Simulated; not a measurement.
## O_i (6-fold void) in ZrO2 (P2_1/c), charge −1

One charge state (−1) of a self-interstitial in ZrO2 (P2_1/c), run in a cell of 96 host atoms with 1 O put in.

Program: an electronic-structure code. Level of theory: plane-wave PAW DFT, r2SCAN; relaxation and single points of a defect supercell at fixed charge in a uniform background. Results are calculated unless marked as measured.

## 1. Starting point

The cell holds 97 atoms: 32 Zr and 65 O. Cell: a = 10.304 Å, b = 10.454 Å, c = 10.658 Å, α = 90.0°, β = 99.4°, γ = 90.0°. It derives from ZrO2 (space group P2_1/c). Nearest the centre at fractional (0.435, 0.018, 0.234): O97 at 0.00 Å, Zr25 at 2.03 Å, O54 at 2.03 Å, O36 at 2.03 Å, O9 at 2.03 Å, O35 at 2.17 Å, O53 at 2.21 Å, O32 at 2.62 Å. The cell carries charge −1.

Screening for the image-charge correction: ε∞ = principal values (4.99, 5.46, 5.48), ε0 = principal values (17.55, 22.75, 24.92), computed on the host (DFPT, PBEsol, on the r2SCAN cell), and a cell off the functional's own equilibrium shifts the ionic part.

The cell's shortest repeat is 10.3 Å.

The run is spin-polarised, with the moment locked to 1 μB.

## 2. Relaxation, r2SCAN

Each atom starts 0.05 Å or so off its site in a random direction. Forces are taken at one point at (¼, ¼, ¼). The cell holds 1 electron more than the neutral one, with a uniform background that keeps it neutral on the whole. The electron count is odd, so at least one spin is unpaired; this run locks the moment at 1 μB.

Contents of qm1_M1.relax/input.yaml:

```yaml
crystal:
  lattice:
    - [10.30448712, 0.0, 0.00352834]
    - [0.0, 10.45403705, 0.0]
    - [-1.74354127, 0.0, 10.51483505]
  atoms:
    - { symbol: Zr, position: [0.36192815, 0.47894413, 0.39512011] }
    - { symbol: Zr, position: [0.36192815, 0.27105587, 0.14512011] }
    - { symbol: Zr, position: [0.13807185, 0.22894413, 0.35487989] }
    - { symbol: Zr, position: [0.13807185, 0.02105587, 0.10487989] }
    - { symbol: O, position: [0.0346024, 0.08315554, 0.42201239] }
    - { symbol: O, position: [0.0346024, 0.16684446, 0.17201239] }
    - { symbol: O, position: [0.27519842, 0.12868602, 0.01104655] }
    - { symbol: O, position: [0.22480158, 0.37868602, 0.23895345] }
    - { symbol: O, position: [0.27519842, 0.12131398, 0.26104655] }
[... 1 atom line left out ...]
    - { symbol: O, position: [0.4653976, 0.33315554, 0.32798761] }
    - { symbol: O, position: [0.4653976, 0.41684446, 0.07798761] }
[... 4 atom lines left out ...]
    - { symbol: O, position: [0.0346024, 0.08315554, 0.92201239] }
[... 1 atom line left out ...]
    - { symbol: O, position: [0.27519842, 0.12868602, 0.51104655] }
[... 2 atom lines left out ...]
    - { symbol: O, position: [0.22480158, 0.37131398, 0.98895345] }
[... 2 atom lines left out ...]
    - { symbol: Zr, position: [0.36192815, 0.97894413, 0.39512011] }
    - { symbol: Zr, position: [0.36192815, 0.77105587, 0.14512011] }
    - { symbol: Zr, position: [0.13807185, 0.72894413, 0.35487989] }
[... 3 atom lines left out ...]
    - { symbol: O, position: [0.27519842, 0.62868602, 0.01104655] }
    - { symbol: O, position: [0.22480158, 0.87868602, 0.23895345] }
    - { symbol: O, position: [0.27519842, 0.62131398, 0.26104655] }
    - { symbol: O, position: [0.22480158, 0.87131398, 0.48895345] }
    - { symbol: O, position: [0.4653976, 0.83315554, 0.32798761] }
    - { symbol: O, position: [0.4653976, 0.91684446, 0.07798761] }
    - { symbol: Zr, position: [0.36192815, 0.97894413, 0.89512011] }
[... 8 atom lines left out ...]
    - { symbol: O, position: [0.22480158, 0.87131398, 0.98895345] }
    - { symbol: O, position: [0.4653976, 0.83315554, 0.82798761] }
    - { symbol: O, position: [0.4653976, 0.91684446, 0.57798761] }
[... 2 atom lines left out ...]
    - { symbol: Zr, position: [0.63807185, 0.22894413, 0.35487989] }
    - { symbol: Zr, position: [0.63807185, 0.02105587, 0.10487989] }
    - { symbol: O, position: [0.5346024, 0.08315554, 0.42201239] }
    - { symbol: O, position: [0.5346024, 0.16684446, 0.17201239] }
    - { symbol: O, position: [0.77519842, 0.12868602, 0.01104655] }
    - { symbol: O, position: [0.72480158, 0.37868602, 0.23895345] }
    - { symbol: O, position: [0.77519842, 0.12131398, 0.26104655] }
[... 6 atom lines left out ...]
    - { symbol: Zr, position: [0.63807185, 0.02105587, 0.60487989] }
    - { symbol: O, position: [0.5346024, 0.08315554, 0.92201239] }
    - { symbol: O, position: [0.5346024, 0.16684446, 0.67201239] }
    - { symbol: O, position: [0.77519842, 0.12868602, 0.51104655] }
[... 5 atom lines left out ...]
    - { symbol: Zr, position: [0.86192815, 0.97894413, 0.39512011] }
[... 1 atom line left out ...]
    - { symbol: Zr, position: [0.63807185, 0.72894413, 0.35487989] }
[... 2 atom lines left out ...]
    - { symbol: O, position: [0.5346024, 0.66684446, 0.17201239] }
[... 1 atom line left out ...]
    - { symbol: O, position: [0.72480158, 0.87868602, 0.23895345] }
[... 1 atom line left out ...]
    - { symbol: O, position: [0.72480158, 0.87131398, 0.48895345] }
[... 1 atom line left out ...]
    - { symbol: O, position: [0.9653976, 0.91684446, 0.07798761] }
[... 9 atom lines left out ...]
    - { symbol: O, position: [0.72480158, 0.87131398, 0.98895345] }
[... 2 atom lines left out ...]
    - { symbol: O, position: [0.435378, 0.017799, 0.233722] }
  host:
    repeats: [2, 2, 2]
    atoms:
      - { symbol: Zr, position: [0.7238563, 0.95788826, 0.79024022] }
      - { symbol: Zr, position: [0.7238563, 0.54211174, 0.29024022] }
      # ... 10 more atoms of the perfect host
total_charge: -1
basis:
  ecutwfc: 500
  xc_grid: 2
hamiltonian:
  xc: r2scan
  pseudopotentials: { kind: paw, paw: { folder: soft_1 } }
kpoints:
  mp_grid: { grid: [1, 1, 1], shift: [0.25, 0.25, 0.25] }
magnetization:
  spin_polarized: true
  initial_magnetization: 1
  spin_locking: { lock_magnetization: hard }
scf:
  occupations: { method: fixed }
  max_iter: 80
output:
  forces: true
  charged_corrections:
    epsilon: [[5.41, 0.0, 0.17], [0.0, 5.46, 0.0], [0.17, 0.0, 5.06]]
    static_epsilon: [[24.57, 0.0, 1.56], [0.0, 22.75, 0.0], [1.56, 0.0, 17.9]]
    defect_position: [0.435378, 0.017799, 0.233722]
relax:
  f_tol: 0.02
  max_steps: 80
  random_displacement: { amplitude: 0.05, seed: 7793 }
checkpoint:
  write: "../qm1_M1.relax.run"
  compress: false
  write_wavefunctions: true
  write_every: 100000
```

Run with:

```sh
> dft run input.yaml --threads 6 --pin off --max-ram 37683MiB --backend cuda --events-out ev --progress --plain --runs-dir out
```

Numbers of over 12 decimals in the logs are rounded to 6 here.

What it wrote:

```text
[... repeated set-up lines and file paths are left out, and long positions are rounded to six places ...]
Warning: This run holds its total moment fixed (magnetization.spin_locking.lock_magnetization: hard) and mixes its density by anderson or broyden (scf.mixing.algorithm, typed or taken by auto). [...]
Engine: dft, x86_64-unknown-linux-gnu
Pseudopotentials: kind: paw
Pseudopotential: Zr, paw, valence charge 12, recommended cutoff 500 eV (meta_gga), soft_1/Zr.paw
Pseudopotential: O, paw, valence charge 6, recommended cutoff 500 eV (meta_gga), soft_1/O.paw
Functional definition: r2SCAN
  parameter k0 = 0.174
  parameter k1 = 0.065
  parameter a1 = 4.9479
  exchange = r2scan_x(k0 = k0, k1 = k1, a1 = a1)
  correlation = r2scan_c
device memory: the entry about to start is reckoned to put 9.9 GiB on a device that reports 75.2 GiB free
GPU FFT provider: cuFFT
GPU libraries: cuBLAS 13.8.2, cuFFT 12.4.0, cuSOLVER 12.3.4
Crystal: 97 atoms, lattice volume = 1132.759 Å³
Basis set: ecut = 500 eV, 28759 PW (Γ), exchange–correlation on 160×160×160 points (8 copies of the dense FFT grid, shifted against one another)
Bands: 485, of which v1, the nominal top of the filled ones, is band 388 counted from 1 (387 counted from 0)
Symmetry: 1 space group operations
k-points: 1
Non-local potential: Zr, projectors of the file, l = 0: 3, l = 1: 2, l = 2: 2, l = 3: 1
Non-local potential: O, projectors of the file, l = 0: 2, l = 1: 2, l = 2: 1
PAW form: soft (Blöchl's): semilocal exchange-correlation on the pseudo side does not see the compensation charge
PAW frozen core: Zr, regenerated for the run's functional (the file was generated under x = pbe(κ = 0.804, μ = 0.219515), c = pbe(β = 0.066725))
PAW frozen core: O, regenerated for the run's functional (the file was generated under x = pbe(κ = 0.804, μ = 0.219515), c = pbe(β = 0.066725))
PAW one-centre angular grid: Zr, 590 points (default); XC on 160 Gauss nodes
PAW one-centre angular grid: O, 302 points (default); XC on 160 Gauss nodes
Initial density: superposition of atomic densities (chi_scale 0.1, normalization cell, long waves kept (reshape's long-wave potential 0.27 eV rms))
Starting moments: Σ|m| = 1 μB on 97 of 97 sites
Initial wavefunctions: pseudopotential atomic-orbital guess
GPU buffer pool allocated for 512000 grid points (all kernels)
GPU transforms: local potential: pruned to the plane-wave sphere, on 75×80×80; band sums: pruned to the plane-wave sphere, on 80×80×80
Functional: x = r2scan, c = r2scan; τ floored in thin density (d = 2e-4 eV/Å³)
SCF iter   1: F=—  HF=-171366.712636 eV  |F-HF|=—  |Δ(HF+E_count)|=         —  Δρ=3.42e-2 (↑3.05e-2 ↓3.42e-2)  dr2=4.69e1  dr2_τ=2.17e0  dr2_m=4.94e-1  M=1.000 μB ∫|m|=1.057 μB  β_m=1.20  ethr=3.10e-3  ⟨swp⟩=5.0  Hψ=2690  notcnv=0  defer=188
preconditioner: auto → Resta (q_TF=auto, 2.561 Å⁻¹)  ε∞=5.2  [insulator: Δε(μ)=0.182 eV  Ē_g=12.327 eV  n_scr=316 (ndim 8)  ℏωp=25.1 eV  f_vac=0.000  ε∞_Penn≈5.2]
spin=Collinear: Resta preconditioning applied to the charge; magnetization (m = ρ↑ − ρ↓) channel mixes plain (no charge-response kernel on spin).
SCF iter   2: F=—  HF=-171367.713911 eV  |F-HF|=—  |Δ(HF+E_count)|=    1.00e0  Δρ=2.20e-2 (↑2.20e-2 ↓2.20e-2)  dr2=1.96e1  dr2_τ=2.77e-1  dr2_m=2.81e-2  M=1.000 μB ∫|m|=1.156 μB  β_m=1.20  ethr=3.10e-3  ⟨swp⟩=2.0  Hψ=1443  notcnv=0  defer=186  κ⁻¹=1.0e0(r=1)
SCF iter   3: F=—  HF=-171370.737427 eV  |F-HF|=—  |Δ(HF+E_count)|=    3.02e0  Δρ=1.39e-2 (↑1.39e-2 ↓1.38e-2)  dr2=6.69e0  dr2_τ=1.07e-1  dr2_m=3.93e-3  M=1.000 μB ∫|m|=1.201 μB  β_m=1.20  ethr=2.53e-3  ⟨swp⟩=3.0  Hψ=1498  notcnv=0  defer=189  κ⁻¹=1.4e-1(r=2)
SCF iter   4: F=—  HF=-171371.745971 eV  |F-HF|=—  |Δ(HF+E_count)|=    1.01e0  Δρ=6.40e-3 (↑6.28e-3 ↓6.40e-3)  dr2=1.43e0  dr2_τ=2.21e-2  dr2_m=3.99e-4  M=1.000 μB ∫|m|=1.202 μB  β_m=1.20  ethr=8.63e-4  ⟨swp⟩=2.0  Hψ=1184  notcnv=0  defer=190  κ⁻¹=2.7e-2(r=3)
SCF iter   5: F=—  HF=-171371.738319 eV  |F-HF|=—  |Δ(HF+E_count)|=   7.65e-3  Δρ=1.95e-3 (↑1.95e-3 ↓1.95e-3)  dr2=1.31e-1  dr2_τ=2.74e-3  dr2_m=4.46e-4  M=1.000 μB ∫|m|=1.205 μB  β_m=1.20  ethr=1.85e-4  ⟨swp⟩=2.5  Hψ=1306  notcnv=0  defer=191  κ⁻¹=2.2e-3(r=4)
SCF iter   6: F=—  HF=-171371.776506 eV  |F-HF|=—  |Δ(HF+E_count)|=   3.82e-2  Δρ=1.37e-3 (↑1.37e-3 ↓1.36e-3)  dr2=5.49e-2  dr2_τ=1.13e-3  dr2_m=7.78e-5  M=1.000 μB ∫|m|=1.205 μB  β_m=1.20  ethr=1.69e-5  ⟨swp⟩=2.0  Hψ=1183  notcnv=0  defer=191  κ⁻¹=6.3e-4(r=5)
SCF iter   7: F=—  HF=-171371.804444 eV  |F-HF|=—  |Δ(HF+E_count)|=   2.79e-2  Δρ=3.72e-4 (↑3.47e-4 ↓3.72e-4)  dr2=4.63e-3  dr2_τ=1.09e-4  dr2_m=5.53e-5  M=1.000 μB ∫|m|=1.199 μB  β_m=1.20  ethr=7.09e-6  ⟨swp⟩=2.5  Hψ=1319  notcnv=0  defer=191  κ⁻¹=9.6e-5(r=6)
SCF iter   8: F=—  HF=-171371.802118 eV  |F-HF|=—  |Δ(HF+E_count)|=   2.33e-3  Δρ=2.32e-4 (↑2.27e-4 ↓2.32e-4)  dr2=1.58e-3  dr2_τ=3.66e-5  dr2_m=6.70e-6  M=1.000 μB ∫|m|=1.198 μB  β_m=1.20  ethr=5.98e-7  ⟨swp⟩=2.0  Hψ=1362  notcnv=0  defer=191  κ⁻¹=3.7e-5(r=7)
SCF iter   9: F=—  HF=-171371.802932 eV  |F-HF|=—  |Δ(HF+E_count)|=   8.13e-4  Δρ=1.14e-4 (↑1.13e-4 ↓1.14e-4)  dr2=3.40e-4  dr2_τ=9.74e-6  dr2_m=2.74e-6  M=1.000 μB ∫|m|=1.198 μB  β_m=1.20  ethr=2.03e-7  ⟨swp⟩=2.0  Hψ=1314  notcnv=0  defer=191  κ⁻¹=8.2e-6(r=8)
SCF iter  10: F=—  HF=-171371.803189 eV  |F-HF|=—  |Δ(HF+E_count)|=   2.58e-4  Δρ=4.75e-5 (↑4.75e-5 ↓4.59e-5)  dr2=5.90e-5  dr2_τ=1.79e-6  dr2_m=4.21e-7  M=1.000 μB ∫|m|=1.198 μB  β_m=1.20  ethr=4.38e-8  ⟨swp⟩=2.0  Hψ=1316  notcnv=0  defer=191  κ⁻¹=4.9e-6(r=8)
SCF iter  11: F=—  HF=-171371.803220 eV  |F-HF|=—  |Δ(HF+E_count)|=   3.09e-5  Δρ=2.35e-5 (↑2.30e-5 ↓2.35e-5)  dr2=1.79e-5  dr2_τ=3.07e-7  dr2_m=4.37e-8  M=1.000 μB ∫|m|=1.198 μB  β_m=1.20  ethr=7.61e-9  ⟨swp⟩=2.0  Hψ=1179  notcnv=0  defer=191  κ⁻¹=1.3e-6(r=8)
SCF iter  12: F=-171371.803228 eV  HF=-171371.803227 eV  |F-HF|=1.43e-6  |Δ(HF+E_count)|=   6.23e-6  Δρ=8.83e-6 (↑8.83e-6 ↓8.69e-6)  dr2=2.45e-6  dr2_τ=5.23e-8  dr2_m=3.80e-8  M=1.000 μB ∫|m|=1.198 μB  ethr=1.29e-9  ⟨swp⟩=4.0  Hψ=2532  notcnv=0
SCF 1 converged in 12 iterations: F = -171371.803228 eV  dr2 = 2.45e-6
  greatest PAW one-centre occupation: 1.005 electrons in one spin orbital (limit 2), on the Zr atom at site 24 (counted from 0), in its partial waves of l = 0
relax step   1: F+E_penalty+E_count = -171371.80322795 eV  Δ(F+E_penalty+E_count) = +0.000e0 eV  max|allowed force component| = 3.827e0 eV/Å  Δτ_max = 0.0000 Å  (12 SCF iters, dr2 threshold 1.00e-5 eV, accepted)
[... the SCF cycles and remarks between the steps are left out from here to the last step ...]
[...]
SCF iter   2: F=—  HF=-171376.772082 eV  |F-HF|=—  |Δ(HF+E_count)|=   9.29e-4  Δρ=7.25e-5 (↑7.09e-5 ↓7.25e-5)  dr2=1.10e-4  dr2_τ=2.34e-6  dr2_m=8.69e-7  M=1.000 μB ∫|m|=1.207 μB  β_m=1.20  ethr=2.79e-8  ⟨swp⟩=2.5  Hψ=1813  notcnv=0  defer=187  κ⁻¹=1.0e0(r=1)
SCF iter   3: F=—  HF=-171376.773462 eV  |F-HF|=—  |Δ(HF+E_count)|=   1.38e-3  Δρ=5.15e-5 (↑4.93e-5 ↓5.15e-5)  dr2=5.45e-5  dr2_τ=1.08e-6  dr2_m=6.77e-8  M=1.000 μB ∫|m|=1.207 μB  β_m=1.20  ethr=1.41e-8  ⟨swp⟩=2.0  Hψ=1270  notcnv=0  defer=187  κ⁻¹=8.6e-3(r=2)
SCF iter   4: F=—  HF=-171376.773473 eV  |F-HF|=—  |Δ(HF+E_count)|=   1.12e-5  Δρ=1.33e-5 (↑1.33e-5 ↓1.26e-5)  dr2=4.03e-6  dr2_τ=9.63e-8  dr2_m=1.34e-7  M=1.000 μB ∫|m|=1.207 μB  β_m=1.20  ethr=7.04e-9  ⟨swp⟩=2.0  Hψ=1312  notcnv=0  defer=187  κ⁻¹=1.4e-3(r=3)
SCF iter   5: F=—  HF=-171376.773475 eV  |F-HF|=—  |Δ(HF+E_count)|=   1.61e-6  Δρ=6.91e-6 (↑6.83e-6 ↓6.91e-6)  dr2=1.37e-6  dr2_τ=2.30e-8  dr2_m=5.96e-9  M=1.000 μB ∫|m|=1.207 μB  β_m=1.20  ethr=5.20e-10  ⟨swp⟩=2.0  Hψ=1270  notcnv=0  defer=187  κ⁻¹=4.2e-4(r=4)
SCF iter   6: F=—  HF=-171376.773475 eV  |F-HF|=—  |Δ(HF+E_count)|=   3.97e-7  Δρ=3.55e-6 (↑3.11e-6 ↓3.55e-6)  dr2=2.54e-7  dr2_τ=7.80e-9  dr2_m=1.19e-8  M=1.000 μB ∫|m|=1.207 μB  β_m=1.20  ethr=1.77e-10  ⟨swp⟩=2.5  Hψ=1308  notcnv=0  defer=187  κ⁻¹=1.2e-4(r=5)
SCF iter   7: F=-171376.773476 eV  HF=-171376.773475 eV  |F-HF|=2.51e-8  |Δ(HF+E_count)|=   9.01e-8  Δρ=2.03e-6 (↑1.97e-6 ↓2.03e-6)  dr2=9.47e-8  dr2_τ=2.12e-9  dr2_m=8.14e-10  M=1.000 μB ∫|m|=1.207 μB  ethr=1.29e-11  ⟨swp⟩=3.5  Hψ=2530  notcnv=0
SCF 11 converged in 7 iterations: F = -171376.773476 eV  dr2 = 9.47e-8
relax step  11: F+E_penalty+E_count = -171376.77347550 eV  Δ(F+E_penalty+E_count) = -2.003e-4 eV  max|allowed force component| = 1.284e-2 eV/Å  Δτ_max = 0.0053 Å  (7 SCF iters, accepted)
NSCF: frozen V_eff on 1 k-points
the band table was solved once a step of the walk had ended and its energy, with any forces and stress, was formed, with the checks that follow a solve (5006 applications of the Hamiltonian). They found nothing against the state; [...]
iter 1 solved again at ethr=1.22e-11 eV; its pass at ethr=3.10e-3 eV (dr2=9.49e-8 eV) is discarded
SCF iter   1: F=—  HF=-171376.773475 eV  |F-HF|=—  |Δ(HF+E_count)|=         —  Δρ=2.03e-6 (↑1.98e-6 ↓2.03e-6)  dr2=9.47e-8  dr2_τ=2.12e-9  dr2_m=8.18e-10  M=1.000 μB ∫|m|=1.207 μB  β_m=1.20  ethr=1.22e-11  ⟨swp⟩=2.0  Hψ=3465  notcnv=0
SCF iter   2: F=-171376.773476 eV  HF=-171376.773476 eV  |F-HF|=2.74e-8  |Δ(HF+E_count)|=   1.75e-8  Δρ=1.39e-6 (↑1.38e-6 ↓1.39e-6)  dr2=4.42e-8  dr2_τ=1.07e-9  dr2_m=7.89e-11  M=1.000 μB ∫|m|=1.207 μB  ethr=1.22e-11  ⟨swp⟩=3.5  Hψ=2209  notcnv=0
SCF 12 converged in 2 iterations: F = -171376.773476 eV  dr2 = 4.42e-8
NSCF: frozen V_eff on 1 k-points
the band table was solved once a step of the walk had ended and its energy, with any forces and stress, was formed, with the checks that follow a solve (3569 applications of the Hamiltonian). They found nothing against the state; [...]
SCF converged after 2 iterations
Stability not checked: this state was not tested for a lower state beside it, because the mixer in use, unlike msr1, does not test its closes by its own steps (another_mixer; see scf.mixing.algorithm and scf.lower_state_search)
Magnetization: 1.0000 μB (388.0000 up, 387.0000 down)
Absolute magnetization: 1.2079 μB (∫|ρ↑−ρ↓|, with the PAW one-centre terms)
Spin contamination: 0.0101 ħ² per cell (⟨S²⟩ above its minimum at these occupations)
Per-site moments (μB) at R_I (Å): [(-4.0362087883560615e-5, 0.842517), (-8.548562813111372e-5, 0.848431), (0.000193782, 0.849757), [... 94 left out ...]
Free energy (F): -171376.773476 eV
Harris-Foulkes:  -171376.773476 eV  (|F-HF|=2.74e-8)
Internal energy: -171376.773476 eV  (E = F + TS)
E sigma→0 (E₀):  -171376.773476 eV
Fermi energy:    10.412383 (↑ 10.337658, ↓ 10.412383) eV
--- Per-component energies (eV) ---
  E_band       = -3566.091386
  E_kinetic    = 21231.889645
  E_local      = -39877.970781  (includes V_loc(G=0)·N_el)
  E_nonlocal   = 5653.407768
  E_hartree    = 13903.828648
  E_xc         = -9469.024798
  E_vxc        = -13232.411938  (∫ρ·V_xc dr)
  E_paw        = -106086.231930  (= ΣΔE_a)
  E_vpaw       = -5956.919612  (= ΣTr[D̂ρ^β])
  E_aug_tail   = 0.017348  (compensation charges beyond the density's cutoff)
  E_vtau       = 808.237424  (kinetic-family band-sum trace: ∫τ·v_τ [+ j·A + Jᵃ·Aᵃ] dr)
  E_ewald      = -56725.341463
  E_core_change = -7.347912  (= ΣΔE_core)
  E_smearing   = -0.000000  (= −TS)
  E_closure    = -0.000000  (closes the sum)
  E_deformation_potential = -20.217535  (in the stress; not in F)
  Σ components = -171376.773476   (vs F -171376.773476, Δ=0.00e0)
--- Forces (eV/Å), atoms counted from 1 ---
  atom   1  Zr     0.00113731     0.00135172     0.00326123
  atom   2  Zr    -0.00061077    -0.00259905    -0.00225683
  [... 6 atoms left out ...]
  atom   9  O      0.00386113    -0.00164019     0.00042718
  [... 15 atoms left out ...]
  atom  25  Zr    -0.01284413     0.00427790     0.00724289
  atom  26  Zr    -0.00698428    -0.00548304     0.00036137
  [... 5 atoms left out ...]
  atom  32  O      0.00671048     0.00210778     0.00038605
  [... 2 atoms left out ...]
  atom  35  O      0.00119866     0.00558853    -0.00379820
  atom  36  O     -0.00077798    -0.00060456     0.00539428
  [... 15 atoms left out ...]
  atom  52  Zr     0.00692577     0.00157450    -0.00245274
  atom  53  O     -0.00079839    -0.00280251    -0.00425568
  atom  54  O     -0.00189404    -0.00283213     0.00267324
  [... 42 atoms left out ...]
  atom  97  O      0.00632401    -0.00551398     0.00946524
  max |Σ_I F_I| component: 9.86e-4 eV/Å
--- Charged-cell corrections in eV (Makov–Payne, q = -1.000 e, ε = [[24.570, 0.000, 1.560], [0.000, 22.750, 0.000], [1.560, 0.000, 17.900]]) ---
  F (periodic)     = -171376.773476  (uncorrected; the corrections below are reported, never added to it)
  E_corr1          = +0.090423  (monopole, q²α_M/2ε̄L, of the cell on which ε is isotropic)
  F Makov-Payne    = -171376.683053  (F + E_corr1; no measured alignment; for a localised charge, not one spread in a band: unchecked)
  no potential alignment in this run, which stands beside a crystal: run the host's input off dft write-host-input, and read the two finished runs by dft place-levels (neither reads a slab, a wire or a sheet, whose cell leaves a vacuum)
--- Band table (eV) ---
  k-point 0 ↑: bands = ["-39.0138", "-38.9663", "-38.9471", "-38.9432", [... 477 left out ...] "17.5883", "17.6061", "17.6422", "17.6839"]
  k-point 0 ↓: bands = ["-39.0188", "-38.9665", "-38.9509", "-38.9441", [... 477 left out ...] "17.5919", "17.6133", "17.6503", "17.6874"]
--- Relaxed structure (11 steps of the walk, 11 accepted, 0 SCFs on fresh bases) ---
  F+E_penalty+E_count = -171376.77347550 eV   max|allowed force component| = 1.284e-2 eV/Å
  atoms:
    - { symbol: Zr, position: [0.361757, 0.479465, 0.393831] }
    - { symbol: Zr, position: [0.361534, 0.273164, 0.143853] }
    [... 6 atoms left out ...]
    - { symbol: O, position: [0.270431, 0.126855, 0.259907] }
    [... 15 atoms left out ...]
    - { symbol: Zr, position: [0.367476, 0.983950, 0.390678] }
    - { symbol: Zr, position: [0.369740, 0.779459, 0.149080] }
    [... 5 atoms left out ...]
    - { symbol: O, position: [0.219982, 0.877841, 0.237944] }
    [... 2 atoms left out ...]
    - { symbol: O, position: [0.454068, 0.803723, 0.351924] }
    - { symbol: O, position: [0.481767, 0.874520, 0.033015] }
    [... 15 atoms left out ...]
    - { symbol: Zr, position: [0.620807, 0.011329, 0.108638] }
    - { symbol: O, position: [0.533521, 0.098848, 0.433473] }
    - { symbol: O, position: [0.537146, 0.175527, 0.168250] }
    [... 42 atoms left out ...]
    - { symbol: O, position: [0.463477, -0.040885, 0.232203] }
```

It took 34 s on 1 × NVIDIA H100 80GB HBM3 with 6 threads of AMD EPYC 7R13 (Zen 3), shared host; peak memory 3.2 GiB; 62 s of CPU time.

Step by step:

```tsv
step	energy less that of the first step (eV)	largest force component (eV/Å)
1	0.0000	3.8268
2	-3.4938	1.0806
3	-4.2499	0.8269
4	-4.7480	0.3642
5	-4.8774	0.6132
6	-4.9356	0.1735
7	-4.9561	0.2586
8	-4.9678	0.0749
9	-4.9694	0.0408
10	-4.9700	0.0239
11	-4.9702	0.0128
```

The atoms that moved most (Å, from the sites as typed, ahead of the random displacement, the mean shift of all atoms taken out):

```tsv
atom	dx	dy	dz	length
O36	0.246	-0.441	-0.477	0.695
O97	0.291	-0.613	-0.020	0.678
O35	-0.160	-0.307	0.247	0.425
O47	0.094	0.127	-0.262	0.306
Zr52	-0.185	-0.101	0.035	0.214
O53	-0.032	0.165	0.116	0.204
Zr26	0.073	0.089	0.037	0.121
O54	0.032	0.092	-0.044	0.107
```

The largest force component ends at 0.0128 eV/Å, within the tolerance of 0.02 eV/Å. The energy fell by 4.97 eV, counted from the randomly displaced start.

Neighbours of O97 at the end:

```tsv
atom	distance (Å)
O35	2.078
Zr25	2.108
Zr26	2.228
Zr52	2.315
O36	2.336
O54	2.516
O53	2.598
O32	2.659
O9	2.704
```

[end of part 1 of 2]

[Logs are printed without paths, hosts, clocks, repeated set-up lines and the standing remarks that a program may print on its own settings, such as how far it seeks lower states.]

[Hosts, paths, dates, database ids (printed as entryN), source tags and the programs' standing remarks are cut or masked in the printed files.]

[A defect's name tells the site on which it was built; relaxed atoms can leave that site.]

[For some hosts the program warned that the k-mesh of the response run may be too coarse for force constants and the static dielectric constant; such warnings are not shown here.]
